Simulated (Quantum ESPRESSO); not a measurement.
# Longitudinal stiffness of the magnetic moment in ordered FeCo from three fixed-moment energies

Iron–cobalt alloys near equal composition are chosen for magnet poles and motor cores because of their high saturation magnetization. Two questions follow: can a strong field still lengthen the moment, and may a model of the warm magnet treat each moment as having fixed length? Both depend on the curvature of the energy as a function of the moment. It is worked out here for the ordered CsCl-type phase, with one Fe and one Co atom per cell. The first attempt at the curvature contains an error, which is found and corrected further on.

## Energy near the minimum

Let M be the moment of a cell, counted in Bohr magnetons. Near its minimum the energy is expanded to second order:

E ≈ E₀ + (C/2)(M − M₀)²

Dropping the higher terms is the main approximation. Three equally spaced points fix C, M₀ and E₀.

| quantity | symbol | value | unit | origin |
| --- | --- | --- | --- | --- |
| middle moment | M_2 | 4.317 | μB | set in the calculation |
| step of the moment | δM | 0.6165 | μB | set in the calculation |
| temperature | T | 300 | K | chosen condition |
| field | B | 30 | T | chosen condition |

Constants: μ_B = 5.7884×10⁻⁵ eV/T; k_B = 8.6173×10⁻⁵ eV/K.

The energies are computed with the total moment held fixed, in the measured cell without relaxation. The levels are filled according to the Fermi–Dirac function, so the smearing width of 0.136 eV acts as an electron temperature, more than five times the 300 K chosen above. The free energies, and the curvature drawn from them, belong to electrons that hot. Starting structures for one or more of the runs came from the Crystallography Open Database.

Free energy per cell less that at zero moment (computed: Quantum ESPRESSO, PBE, k mesh 10×10×10, total moment held fixed, smearing 0.136 eV):

| point | M (μB) | E (meV) |
| --- | --- | --- |
| 1 | 3.700 | −940.63 |
| 2 | 4.317 | −1129.0 |
| 3 | 4.933 | −1077.6 |

## The curvature, first attempt

The second difference of the energies measures the bending of the curve. Divided by the step, it gives

C = (E₃ − 2E₂ + E₁)/δM

C = (−1077.6 + 2 × 1129.0 − 940.63)/0.6165 = 388.9 meV/μB²

Before this value is used, its unit should be checked. The numerator is in meV and the denominator in μB, so the quotient is in meV/μB, not the meV/μB² written above. Energy per moment is the unit of a slope, or of an effective field, and cannot be that of a curvature.

The fault is in the denominator. When the parabola is evaluated at M₂ + δM and M₂ − δM, the two values added and twice the middle value subtracted, the linear terms cancel and C δM² remains. The step must therefore be squared:

C = (E₃ − 2E₂ + E₁)/δM²

C = (−1077.6 + 2 × 1129.0 − 940.63)/0.6165² = 630.9 meV/μB²

An error of 1 meV in the middle energy would change this by only about 5 meV/μB².

## Position and depth of the minimum

The difference of the outer energies gives the parabola's slope at the middle point, and hence the distance to the minimum:

M₀ = M₂ − (E₃ − E₁)/(2 δM C)

M₀ = 4.317 + 137.0/(2 × 0.6165 × 630.9) = 4.493 μB

The energy there, counted from the state of zero moment, is

E₀ = E₂ − (E₃ − E₁)²/(8 δM² C)

E₀ = −1129.0 − 137.0²/(8 × 0.6165² × 630.9) = −1139 meV

## Response to field and temperature

A field along the moment adds −μ_B B M to the energy. The minimum then moves by

ΔM = μ_B B/C = 5.7884×10⁻⁵ × 10³ × 30/630.9 = 0.00275 μB

where the factor 10³ converts eV to meV. The high-field susceptibility is χ_hf = μ_B²/C. Expressed as moment in μB per tesla, it is

ΔM/B = 0.00275/30 = 9.17×10⁻⁵ μB/T per cell

For the thermal spread, the moment of each cell is treated as an independent classical variable. The 300 K enter only as the temperature of the moments; C is still that of the much hotter electrons. Equipartition gives (C/2)⟨δM²⟩ = k_BT/2, so

⟨δM²⟩^½ = √(k_BT/C) = √(8.6173×10⁻⁵ × 10³ × 300/630.9) = 0.202 μB

ρ = 0.202/4.493 = 0.045

## Is the curve a quartic one?

The simplest Landau form is E = −aM² + bM⁴. Zero slope at M₀ requires a = 2bM₀², which makes E₀ = −aM₀²/2 and the curvature at the minimum 4a. Hence

C_L = −8E₀/M₀² = 8 × 1139/4.493² = 451 meV/μB²

The three-point curvature is about 1.4 times as large, so for the free energies at this smearing the quartic form is too soft.

## A second route through the Fermi levels

Raising M by one Bohr magneton moves half an electron from the minority to the majority spin. At fixed moment the two spins have separate Fermi levels, and Janak's theorem gives

dE/dM = (E_F↑ − E_F↓)/2

The slope of this quantity against M is again C.

For reference: half the difference of the Fermi levels at the middle point and the two one-sided slopes (computed: Quantum ESPRESSO, PBE, k mesh 10×10×10, total moment held fixed, smearing 0.136 eV):

| quantity | value |
| --- | --- |
| (E_F↑ − E_F↓)/2 at point 2 (meV/μB) | −191 |
| slope between points 1 and 2 (meV/μB²) | 279 |
| slope between points 2 and 3 (meV/μB²) | 1030 |

The curvature rises steeply with the moment. This fits the known band filling of FeCo: the majority d states are nearly full, and once they are filled a further increase of the moment must draw on a low density of majority states. The smearing rounds off this band edge, so the steepness of the rise depends on the width as well.

| step | symbol | value | unit |
| --- | --- | --- | --- |
| curvature | C | 630.9 | meV/μB² |
| moment at the minimum | M_0 | 4.493 | μB |
| energy at the minimum | E_0 | −1139 | meV |
| rise of the moment in the field | ΔM | 0.00275 | μB |
| thermal spread | ⟨δM^2⟩^1/2 | 0.202 | μB |
| spread over the moment | ρ | 0.045 | – |
| curvature that a pure quartic Landau curve with this M₀ and E₀ would have | C_L | 451 | meV/μB² |

| quantity | by hand | reference | unit | hand value less reference |
| --- | --- | --- | --- | --- |
| equilibrium moment per cell | 4.493 | 4.568 (a) | μB | −0.075 (−1.6 %) |
| energy less that at zero moment | −1139 | −1155 (a) | meV | +16 (+1.4 %) |
| curvature | 630.9 | 655 (b) | meV/μB² | −24 (−3.7 %) |

(a) Full calculation: Quantum ESPRESSO, PBE, k mesh 10×10×10, free self-consistent run without constraint, smearing 0.136 eV.

(b) Full calculation: Quantum ESPRESSO, PBE, k mesh 10×10×10, smearing 0.14 eV, slope of half the difference of the two Fermi levels between points 1 and 3.

## What the comparison shows

All references use the same density functional, PBE, and the same smearing width, so they test the parabola and neither the functional nor the electron temperature. The latter is no small matter: in the free run the entropy term of the electrons is larger than the 16 meV by which the parabola misses the depth. Only its change with the moment affects depth and curvature, and that change is not separated out here. The percentages in the table therefore say nothing about the error for cold electrons.

The two curvatures are both averages over the full range of moments. The energies weight the middle most, while the Fermi levels weight the range evenly. The lower value from the energies therefore suggests that the curvature rises faster than linearly. Their near agreement confirms the average, but not the value at the minimum.

That value is higher. In the free run the two Fermi levels coincide at 4.568 μB, which is about 0.25 μB above the middle point. Half their difference thus climbs from −191 meV/μB to zero over this distance, a mean curvature of about 760 meV/μB². Between points 2 and 3 the mean is 1030 meV/μB². If the rise is smooth, the curvature at the minimum is, for this smearing, roughly 900 to 1000 meV/μB², about one and a half times the parabola's.

The same asymmetry explains the other two misses. At the middle point the parabola has a slope of about −110 meV/μB instead of −191 meV/μB, so it stops too early and too high. The small percentage errors flatter it, because the middle point already lies close to the answer. Of the remaining distance of about 0.25 μB the parabola supplies about 0.18 μB, and of the remaining 26 meV only about 10 meV.

## How stiff the moment is

With the curvature found here, the moment is stiff against a field: even 30 T lengthens it by less than 0.1 %. Since χ_hf varies as 1/C, the higher curvature at the minimum lowers it by about a third, to roughly 6×10⁻⁵ μB/T. A measured high-field susceptibility would also contain orbital and spin-wave contributions, which are left out here.

The thermal spread varies as C^(−½) and falls by about a fifth, to between 3 and 4 % of the moment. On these figures a model with moments of fixed length is a fair first description. For a magnet at room temperature that is provisional, since the electrons too should then be at 300 K, and the curvature for that case is not computed here. The same reservation applies to the susceptibility. The spread itself remains a rough measure, because C describes all cells changing together, whereas real fluctuations have a range of wavelengths and stiffnesses and are partly quantum.

The next calculation should use fixed-moment runs closely spaced around 4.568 μB. At the present smearing width, and compared with the parabola, it would raise M₀ and C, deepen the minimum, and lower both the susceptibility and the thermal spread. To speak for room temperature, these runs and the one at zero moment must be repeated with smaller widths, on k meshes dense enough for them.

Wall times in the study that this comes from, which may hold more runs than are used here (Quantum ESPRESSO, PBE, spin-polarised, FeCo, 2 atoms, k-mesh 10×10×10, cutoff 544.2 eV), all on 2 MPI ranks of Arm Neoverse V2, shared host:

| run | runs | wall time |
| --- | --- | --- |
| whole script | 11 | 18 to 38 s each |
| whole script (not converged) | 1 | 3.7 min |

[This study's Quantum ESPRESSO runs used version 7.5.]
